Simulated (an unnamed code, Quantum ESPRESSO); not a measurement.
# BN (R3m): modes at Γ and the response to a field, part 2 of 3

Aim: the zone-centre modes of BN (R3m).

Quantum ESPRESSO 7.5; DFT LDA, scalar-relativistic, plane waves, JTH PAW pseudopotentials.

So far. Step 2 (A first look): A gap of 4.2 eV opens on this mesh, so the crystal is taken as an insulator; the start stands at -4.8 GPa. Step 4 (Ground state): The cell stands at -0.19 GPa, close enough for phonons. The relaxed cell has a = 2.488, c = 9.652 Å (conventional setting).

## (5) Linear response at Γ

At q = 0 one unit cell holds all displacements; symmetry groups them into irreducible representations that are solved one by one. The response to a field gives ε∞ and the Born charges, which polar modes need.

Contents of ph.in:

```
phonons
&inputph
   prefix = 'x'
   outdir = './tmp'
   fildyn = 'g.dyn'
   tr2_ph = 1.0d-18
   epsil = .true.
/
0.000000000 0.000000000 0.000000000
```

Started as:

```console
$ OMP_NUM_THREADS=1 mpirun -n 4 ph.x -nk 4 -in ph.in > ph.out
```

What it wrote:

```text
[banners, grids, parts of the stress and lines that vanish by symmetry left out]
[banner, memory and clock lines left out]
Program PHONON v.7.5

     ./tmp/x.save/

     file B.upf: wavefunction(s)  2S 0S 2P 0P renormalized
     file N.upf: wavefunction(s)  0S 0P renormalized

     IMPORTANT: XC functional enforced from input :
     Exchange-correlation= PW
                           (   1   4   0   0   0   0   0)
     Any further DFT definition will be discarded
     Please, verify this is what you really want

     G-vector sticks info

     Check: negative core charge=   -0.000023
     Reading collected, re-writing distributed wavefunctions in ./tmp/

     Number and degeneracy of irreps per q-point
       N         xq(1)         xq(2)         xq(3)   N irreps
       1   0.000000000   0.000000000   0.000000000       4
        1   1   2   2

     Calculation of q =    0.0000000   0.0000000   0.0000000

     phonons

     bravais-lattice index     =            0
     lattice parameter (alat)  =       6.6582  a.u.
     unit-cell volume          =     116.3633 (a.u.)^3
     number of atoms/cell      =            2
     number of atomic types    =            2
     kinetic-energy cut-off    =      50.0000  Ry
     charge density cut-off    =     250.0000  Ry
     convergence threshold     =      1.0E-18
     beta                      =       0.7000
     number of iterations used =            4
     Exchange-correlation= PW
                           (   1   4   0   0   0   0   0)

     celldm(1)=    6.65816  celldm(2)=    0.00000  celldm(3)=    0.00000
     celldm(4)=    0.00000  celldm(5)=    0.00000  celldm(6)=    0.00000

     crystal axes: (cart. coord. in units of alat)
               a(1) = (  0.3530  0.2038  0.9131 )
               a(2) = ( -0.3530  0.2038  0.9131 )
               a(3) = (  0.0000 -0.4076  0.9131 )

     reciprocal axes: (cart. coord. in units 2 pi/alat)
               b(1) = (  1.4163  0.8177  0.3650 )
               b(2) = ( -1.4163  0.8177  0.3650 )
               b(3) = (  0.0000 -1.6354  0.3650 )

     Atoms inside the unit cell:

     Cartesian axes

     site n.  atom      mass           positions (alat units)
        1  B      10.8100   tau(    1) = (   -0.00000    0.00000    0.00070  )
        2  N      14.0070   tau(    2) = (   -0.00000   -0.00000    1.82805  )

     Computing dynamical matrix for
                    q = (   0.0000000   0.0000000   0.0000000 )

      7 Sym.Ops. (with q -> -q+G )

     G cutoff =  280.7299  (   7771 G-vectors)     FFT grid: ( 36, 36, 36)
     G cutoff =  224.5839  (   5517 G-vectors)  smooth grid: ( 30, 30, 30)
     number of k points=    85
                       cart. coord. in units 2pi/alat
        k(    1) = (   0.0000000   0.0000000   0.0000000), wk =   0.0027435
        k(    2) = (   0.0000000  -0.1817123   0.0405601), wk =   0.0164609
        k(    3) = (   0.0000000  -0.3634246   0.0811201), wk =   0.0164609
        [... further k-points left out ...]

     PseudoPot. # 1 for B  read from file:
     ./pseudo/B.upf
     Pseudo is Projector augmented-wave + core cor, Zval =  3.0
     Shape of augmentation charge: SINC**2
     Using radial grid of  906 points,  4 beta functions with:
                l(1) =   0
                l(2) =   0
                l(3) =   1
                l(4) =   1
     Q(r) pseudized with 0 coefficients

     PseudoPot. # 2 for N  read from file:
     ./pseudo/N.upf
     Pseudo is Projector augmented-wave + core cor, Zval =  5.0
     Shape of augmentation charge: SINC**2
     Using radial grid of  933 points,  4 beta functions with:
                l(1) =   0
                l(2) =   0
                l(3) =   1
                l(4) =   1
     Q(r) pseudized with 0 coefficients

     Mode symmetry, C_3v (3m)   point group:

     Electric field:
     Dielectric constant
     Born effective charges as d Force / d E

     Atomic displacements:
     There are    4 irreducible representations

     Representation     1      1 modes -  To be done

     Representation     2      1 modes -  To be done

     Representation     3      2 modes -  To be done

     Representation     4      2 modes -  To be done

     Alpha used in Ewald sum =   2.6000

     Electric Fields Calculation

      thresh= 1.000E-02 alpha_mix =  0.700 |ddv_scf|^2 =  2.023E-07

      thresh= 4.497E-05 alpha_mix =  0.700 |ddv_scf|^2 =  7.513E-09

      thresh= 8.668E-06 alpha_mix =  0.700 |ddv_scf|^2 =  5.189E-11

      thresh= 7.203E-07 alpha_mix =  0.700 |ddv_scf|^2 =  1.372E-11

      thresh= 3.704E-07 alpha_mix =  0.700 |ddv_scf|^2 =  7.613E-13

      thresh= 8.725E-08 alpha_mix =  0.700 |ddv_scf|^2 =  2.104E-15

      thresh= 4.587E-09 alpha_mix =  0.700 |ddv_scf|^2 =  4.104E-17

      thresh= 6.406E-10 alpha_mix =  0.700 |ddv_scf|^2 =  1.275E-19

     End of electric fields calculation

          Dielectric constant in cartesian axis

          (       4.965933646       0.000000000       0.000000000 )
          (      -0.000000000       4.965933645       0.000000000 )
          (       0.000000000       0.000000000       2.837224602 )

          Effective charges (d Force / dE) in cartesian axis without acoustic sum rule applied (asr)

           atom    1  B     Mean Z*:        2.05157
      Ex  (        2.69702       -0.00000       -0.00000 )
      Ey  (       -0.00000        2.69702        0.00000 )
      Ez  (       -0.00000        0.00000        0.76066 )
           atom    2  N     Mean Z*:       -2.04990
      Ex  (       -2.69566       -0.00000       -0.00000 )
      Ey  (        0.00000       -2.69566        0.00000 )
      Ez  (       -0.00000       -0.00000       -0.75840 )

          Effective charges Sum: Mean:        0.00166
              0.00136       -0.00000       -0.00000
             -0.00000        0.00136       -0.00000
             -0.00000        0.00000        0.00226

          Effective charges (d Force / dE) in cartesian axis with asr applied:
           atom    1  B     Mean Z*:        2.05073
      E*x (        2.69634        0.00000        0.00000 )
      E*y (       -0.00000        2.69634        0.00000 )
      E*z (        0.00000        0.00000        0.75953 )
           atom    2  N     Mean Z*:       -2.05073
      E*x (       -2.69634       -0.00000       -0.00000 )
      E*y (        0.00000       -2.69634       -0.00000 )
      E*z (       -0.00000       -0.00000       -0.75953 )

     Representation #   1 mode #   1

     Self-consistent Calculation

      thresh= 1.000E-02 alpha_mix =  0.700 |ddv_scf|^2 =  1.339E-06

      thresh= 1.157E-04 alpha_mix =  0.700 |ddv_scf|^2 =  4.879E-08

      thresh= 2.209E-05 alpha_mix =  0.700 |ddv_scf|^2 =  8.835E-11

      thresh= 9.400E-07 alpha_mix =  0.700 |ddv_scf|^2 =  1.157E-11

      thresh= 3.402E-07 alpha_mix =  0.700 |ddv_scf|^2 =  8.701E-13

      thresh= 9.328E-08 alpha_mix =  0.700 |ddv_scf|^2 =  3.068E-16

[...]
End of self-consistent calculation

     Convergence has been achieved

     Representation #   2 mode #   2

     Self-consistent Calculation

[...]
End of self-consistent calculation

     Convergence has been achieved

     Representation #   3 modes #   3   4

     Self-consistent Calculation

[...]
thresh= 2.327E-10 alpha_mix =  0.700 |ddv_scf|^2 =  3.712E-19

     End of self-consistent calculation

     Convergence has been achieved

     Representation #   4 modes #   5   6

     Self-consistent Calculation

      thresh= 1.000E-02 alpha_mix =  0.700 |ddv_scf|^2 =  4.070E-08

      thresh= 2.017E-05 alpha_mix =  0.700 |ddv_scf|^2 =  3.128E-10

      thresh= 1.769E-06 alpha_mix =  0.700 |ddv_scf|^2 =  4.237E-12

      thresh= 2.058E-07 alpha_mix =  0.700 |ddv_scf|^2 =  1.090E-13

      thresh= 3.302E-08 alpha_mix =  0.700 |ddv_scf|^2 =  1.440E-16

      thresh= 1.200E-09 alpha_mix =  0.700 |ddv_scf|^2 =  2.224E-19

     End of self-consistent calculation

     Convergence has been achieved

     Number of q in the star =    1
     List of q in the star:
          1   0.000000000   0.000000000   0.000000000

          Dielectric constant in cartesian axis

          (       4.965933646       0.000000000       0.000000000 )
          (      -0.000000000       4.965933645       0.000000000 )
          (       0.000000000       0.000000000       2.837224602 )

          Effective charges (d Force / dE) in cartesian axis without acoustic sum rule applied (asr)

           atom    1  B     Mean Z*:        2.05157
      Ex  (        2.69702       -0.00000       -0.00000 )
      Ey  (       -0.00000        2.69702        0.00000 )
      Ez  (       -0.00000        0.00000        0.76066 )
           atom    2  N     Mean Z*:       -2.04990
      Ex  (       -2.69566       -0.00000       -0.00000 )
      Ey  (        0.00000       -2.69566        0.00000 )
      Ez  (       -0.00000       -0.00000       -0.75840 )

          Effective charges Sum: Mean:        0.00166
              0.00136       -0.00000       -0.00000
             -0.00000        0.00136       -0.00000
             -0.00000        0.00000        0.00226

          Effective charges (d Force / dE) in cartesian axis with asr applied:
           atom    1  B     Mean Z*:        2.05073
      E*x (        2.69634        0.00000        0.00000 )
      E*y (       -0.00000        2.69634        0.00000 )
      E*z (        0.00000        0.00000        0.75953 )
           atom    2  N     Mean Z*:       -2.05073
      E*x (       -2.69634       -0.00000       -0.00000 )
      E*y (        0.00000       -2.69634       -0.00000 )
      E*z (       -0.00000       -0.00000       -0.75953 )

     Diagonalizing the dynamical matrix

     q = (    0.000000000   0.000000000   0.000000000 )

 **************************************************************************
     freq (    1) =      -0.063383 [THz] =      -2.114238 [cm-1]
     freq (    2) =       0.004432 [THz] =       0.147846 [cm-1]
     freq (    3) =       0.004432 [THz] =       0.147846 [cm-1]
     freq (    4) =      22.720752 [THz] =     757.882725 [cm-1]
     freq (    5) =      41.645487 [THz] =    1389.143903 [cm-1]
     freq (    6) =      41.645487 [THz] =    1389.143903 [cm-1]
 **************************************************************************

     Mode symmetry, C_3v (3m)   point group:

     freq (   1-   1) =         -2.1  [cm-1]   --> A_1  L_1        I+R
     freq (   2-   3) =          0.1  [cm-1]   --> E    L_3        I+R
     freq (   4-   4) =        757.9  [cm-1]   --> A_1  L_1        I+R
     freq (   5-   6) =       1389.1  [cm-1]   --> E    L_3        I+R
```

Numbers from this step:

- miss of the charge sum rule: 0.002260 e
- largest acoustic frequency at the zone centre before the sum rule: -2.11 cm⁻¹
- highest optical zone-centre mode (no LO-TO term): 1389 cm⁻¹
- lowest optical zone-centre mode: 757.9 cm⁻¹
- mean high-frequency dielectric constant: 4.256
- largest Born charge in size (third of the trace): 2.052 e

Optical modes; normalised displacements of the dynamical-matrix file. The modes at Γ (shares of kinetic energy by element, %):

| mode | frequency (cm⁻¹) | symmetry | B % | N % |
| --- | --- | --- | --- | --- |
| 1 | 757.9 | A1 | 56 | 44 |
| 2 | 1389.1 | E | 56 | 44 |
| 3 | 1389.1 | E | 56 | 44 |

Displacements in mode 1 (757.9 cm⁻¹), the largest set to 1:
```
B1   0.00  0.00 -1.00
N2   0.00  0.00  0.77
```

Displacements in mode 2 (1389.1 cm⁻¹), the largest set to 1:
```
B1   0.00  1.00  0.00
N2   0.00 -0.77  0.00
```

Born charge (rows field, columns displacement), before the sum rule (e), principal values of the symmetric part by kind of site:

| atom | atoms with these values | low | middle | high | mean |
| --- | --- | --- | --- | --- | --- |
| B1 | 1 | 0.76 | 2.70 | 2.70 | 2.05 |
| N2 | 1 | -2.70 | -2.70 | -0.76 | -2.05 |

In full for B1:

```
2.70 0.00 0.00
0.00 2.70 0.00
0.00 0.00 0.76
```

High-frequency dielectric tensor:

```
4.97 0.00 0.00
0.00 4.97 0.00
0.00 0.00 2.84
```

The acoustic modes at Γ come out as far as 2.1 cm⁻¹ from zero, where they should vanish, a small numerical error; the Born charges miss their sum rule by 0.0023 e, which is good.

## (6) Modes with the sum rule

A rigid shift of the crystal must cost nothing, but grids and finite bases break this; the acoustic sum rule is imposed before the matrix is diagonalised again. With Born charges the intensities follow, and the static dielectric tensor.

Contents of dynmat.in:

```
&input
   fildyn = 'g.dyn'
   asr = 'simple'
   lperm = .true.
/
```

Started as:

```console
$ dynmat.x -in dynmat.in > dynmat.out
```

What it wrote:

```text
[banner, memory and clock lines left out]
Program DYNMAT v.7.5

     Reading Dynamical Matrix from file g.dyn
     ...Force constants read
     ...epsilon and Z* read
     A direction for q was not specified:TO-LO splitting will be absent

     Polarizability (A^3 units)
     multiply by 0.479512 for Clausius-Mossotti correction
         5.441954   -0.000000    0.000000
         0.000000    5.441954    0.000000
         0.000000    0.000000    2.520993

     IR activities are in (D/A)^2/amu units

# mode   [cm-1]    [THz]      IR
    1     -0.00   -0.0000    0.0000
    2      0.00    0.0000    0.0000
    3      0.00    0.0000    0.0000
    4    757.89   22.7208    2.1814
    5   1389.14   41.6455   27.4913
    6   1389.14   41.6455   27.4913

Electronic dielectric permittivity tensor (relative, adimensional)
         4.965934   -0.000000    0.000000
         0.000000    4.965934    0.000000
         0.000000    0.000000    2.837225

 ... with zone-center polar mode contributions
         6.728053    0.000000    0.000000
         0.000000    6.728053    0.000000
         0.000000    0.000000    3.306968
```

This step gave:

```yaml
mean_static_dielectric_constant: 5.588
```

Zone-centre frequencies as printed; negative means imaginary. Modes:

| mode | frequency (cm⁻¹) |
| --- | --- |
| 1 | 0 |
| 2 | 0 |
| 3 | 0 |
| 4 | 757.9 |
| 5 | 1389 |
| 6 | 1389 |

Degenerate modes summed, no LO-TO term. Lines of the infrared spectrum (strongest = 100):

| position (cm⁻¹) | lines merged | label | IR intensity, relative |
| --- | --- | --- | --- |
| 758 | 1 | A1 | 4.0 |
| 1389 | 2 | E | 100 |

Static dielectric tensor (ions relaxed, fixed cell):

```
6.73 0.00 0.00
0.00 6.73 0.00
0.00 0.00 3.31
```

The rule moves no optical mode by more than 0.1 cm⁻¹.

## (7) Sum rules set otherwise: a sum rule for molecules or wires on a crystal

This rule also removes rotations, which suits molecules and not a crystal; it is tried to see the harm.

Contents of dynmat.in:

```
&input
   fildyn = 'g.dyn'
   asr = 'zero-dim'
   lperm = .true.
/
```

Started as:

```console
$ dynmat.x -in dynmat.in > dynmat.out
```

What it wrote:

```text
[banner, memory and clock lines left out]
Program DYNMAT v.7.5

     Reading Dynamical Matrix from file g.dyn
     ...Force constants read
     ...epsilon and Z* read
     Acoustic Sum Rule: || Z*(ASR) - Z*(orig)|| =    5.392677E+00
     Acoustic Sum Rule: ||dyn(ASR) - dyn(orig)||=    2.520475E+00
     A direction for q was not specified:TO-LO splitting will be absent

     Polarizability (A^3 units)
     multiply by 0.479512 for Clausius-Mossotti correction
         5.441954   -0.000000    0.000000
         0.000000    5.441954    0.000000
         0.000000    0.000000    2.520993

     IR activities are in (D/A)^2/amu units

# mode   [cm-1]    [THz]      IR
    1     -0.00   -0.0000    0.0000
    2     -0.00   -0.0000    0.0000
    3      0.00    0.0000    0.0000
    4      0.00    0.0000    0.0000
    5      0.00    0.0000    0.0000
    6    757.88   22.7207    2.1814

Electronic dielectric permittivity tensor (relative, adimensional)
         4.965934   -0.000000    0.000000
         0.000000    4.965934    0.000000
         0.000000    0.000000    2.837225

 ... with zone-center polar mode contributions
         4.965934    0.000000    0.000000
         0.000000    4.965934    0.000000
         0.000000    0.000000    3.306972
```

The program raised no error, yet the settings are not those of a careful run.

The fault: a sum rule for molecules or wires on a crystal; 2 optical modes are projected out to zero frequency, as if they were rotations, and the static dielectric tensor is spoilt.

For a crystal the rule has to be 'simple' or 'crystal'.

Zone-centre frequencies as printed; negative means imaginary. Modes:

| mode | frequency (cm⁻¹) |
| --- | --- |
| 1 | 0 |
| 2 | 0 |
| 3 | 0 |
| 4 | 0 |
| 5 | 0 |
| 6 | 757.9 |

## (8) Sum rules set otherwise (asr no)

Without the rule the raw error of the acoustic modes shows.

Contents of dynmat.in:

```
&input
   fildyn = 'g.dyn'
   asr = 'no'
   lperm = .true.
/
```

Started as:

```console
$ dynmat.x -in dynmat.in > dynmat.out
```

What it wrote:

```text
[banner, memory and clock lines left out]
Program DYNMAT v.7.5

     Reading Dynamical Matrix from file g.dyn
     ...Force constants read
     ...epsilon and Z* read
     A direction for q was not specified:TO-LO splitting will be absent

     Polarizability (A^3 units)
     multiply by 0.479512 for Clausius-Mossotti correction
         5.441954   -0.000000    0.000000
         0.000000    5.441954    0.000000
         0.000000    0.000000    2.520993

     IR activities are in (D/A)^2/amu units

# mode   [cm-1]    [THz]      IR
    1     -2.11   -0.0634    0.0000
    2      0.15    0.0044    0.0000
    3      0.15    0.0044    0.0000
    4    757.88   22.7208    2.1822
    5   1389.14   41.6455   27.4931
    6   1389.14   41.6455   27.4931

Electronic dielectric permittivity tensor (relative, adimensional)
         4.965934   -0.000000    0.000000
         0.000000    4.965934    0.000000
         0.000000    0.000000    2.837225

 ... with zone-center polar mode contributions
         6.728168   -0.000000    0.000000
        -0.000000    6.728168    0.000000
         0.000000    0.000000    3.307151
```

Zone-centre frequencies as printed; negative means imaginary. Modes:

| mode | frequency (cm⁻¹) |
| --- | --- |
| 1 | -2.11 |
| 2 | 0.15 |
| 3 | 0.15 |
| 4 | 757.9 |
| 5 | 1389 |
| 6 | 1389 |

Against the first rule no mode moves by more than 2.2 cm⁻¹.

## (9) The LO-TO splitting (1 0 0)

A longitudinal polar mode sets up a macroscopic field that stiffens it; the term hangs on the direction from which q goes to zero.

Contents of dynmat.in:

```
&input
   fildyn = 'g.dyn'
   asr = 'simple'
   q(1) = 1.0
   q(2) = 0.0
   q(3) = 0.0
/
```

Started as:

```console
$ dynmat.x -in dynmat.in > dynmat.out
```

What it wrote:

```text
[banner, memory and clock lines left out]
Program DYNMAT v.7.5

     Reading Dynamical Matrix from file g.dyn
     ...Force constants read
     ...epsilon and Z* read

     Polarizability (A^3 units)
     multiply by 0.479512 for Clausius-Mossotti correction
         5.441954   -0.000000    0.000000
         0.000000    5.441954    0.000000
         0.000000    0.000000    2.520993

     IR activities are in (D/A)^2/amu units

# mode   [cm-1]    [THz]      IR
    1     -0.00   -0.0000    0.0000
    2     -0.00   -0.0000    0.0000
    3      0.00    0.0000    0.0000
    4    757.89   22.7208    2.1814
    5   1389.14   41.6455   27.4913
    6   1616.93   48.4744   27.4913
```

Read from the output:

```yaml
highest_mode_moved_by_the_lo_to_term: 1617 cm⁻¹
```

Zone-centre frequencies as printed; negative means imaginary. Modes:

| mode | frequency (cm⁻¹) |
| --- | --- |
| 1 | 0 |
| 2 | 0 |
| 3 | 0 |
| 4 | 757.9 |
| 5 | 1389 |
| 6 | 1617 |

The field moves one mode, from 1389 to 1617 cm⁻¹; the others stay.

## (10) Modes along a direction of q (0 0 1)

Contents of dynmat.in:

```
&input
   fildyn = 'g.dyn'
   asr = 'simple'
   q(1) = 0.0
   q(2) = 0.0
   q(3) = 1.0
/
```

Started as:

```console
$ dynmat.x -in dynmat.in > dynmat.out
```

What it wrote:

```text
[banner, memory and clock lines left out]
Program DYNMAT v.7.5

     Reading Dynamical Matrix from file g.dyn
     ...Force constants read
     ...epsilon and Z* read

     Polarizability (A^3 units)
     multiply by 0.479512 for Clausius-Mossotti correction
         5.441954   -0.000000    0.000000
         0.000000    5.441954    0.000000
         0.000000    0.000000    2.520993

     IR activities are in (D/A)^2/amu units

# mode   [cm-1]    [THz]      IR
    1      0.00    0.0000    0.0000
    2      0.00    0.0000    0.0000
    3      0.00    0.0000    0.0000
    4    818.22   24.5297    2.1814
    5   1389.14   41.6455   27.4913
    6   1389.14   41.6455   27.4913
```

This step gave:

| Quantity | Value |
| --- | --- |
| highest mode moved by the LO-TO term | 818.2 cm⁻¹ |

Zone-centre frequencies as printed; negative means imaginary. Modes:

| mode | frequency (cm⁻¹) |
| --- | --- |
| 1 | 0 |
| 2 | 0 |
| 3 | 0 |
| 4 | 818.2 |
| 5 | 1389 |
| 6 | 1389 |

The field moves one mode, from 758 to 818 cm⁻¹; the others stay.

(Part 2 of 3 ends here.)

[Host names and launcher messages were left out of these logs when they were recorded.]

[Logs are printed without paths, hosts, clocks, repeated set-up lines and the standing remarks that a program may print on its own settings, such as how far it seeks lower states.]

[Hosts, paths, dates, database ids (printed as entryN), source tags and the programs' standing remarks are cut or masked in the printed files.]
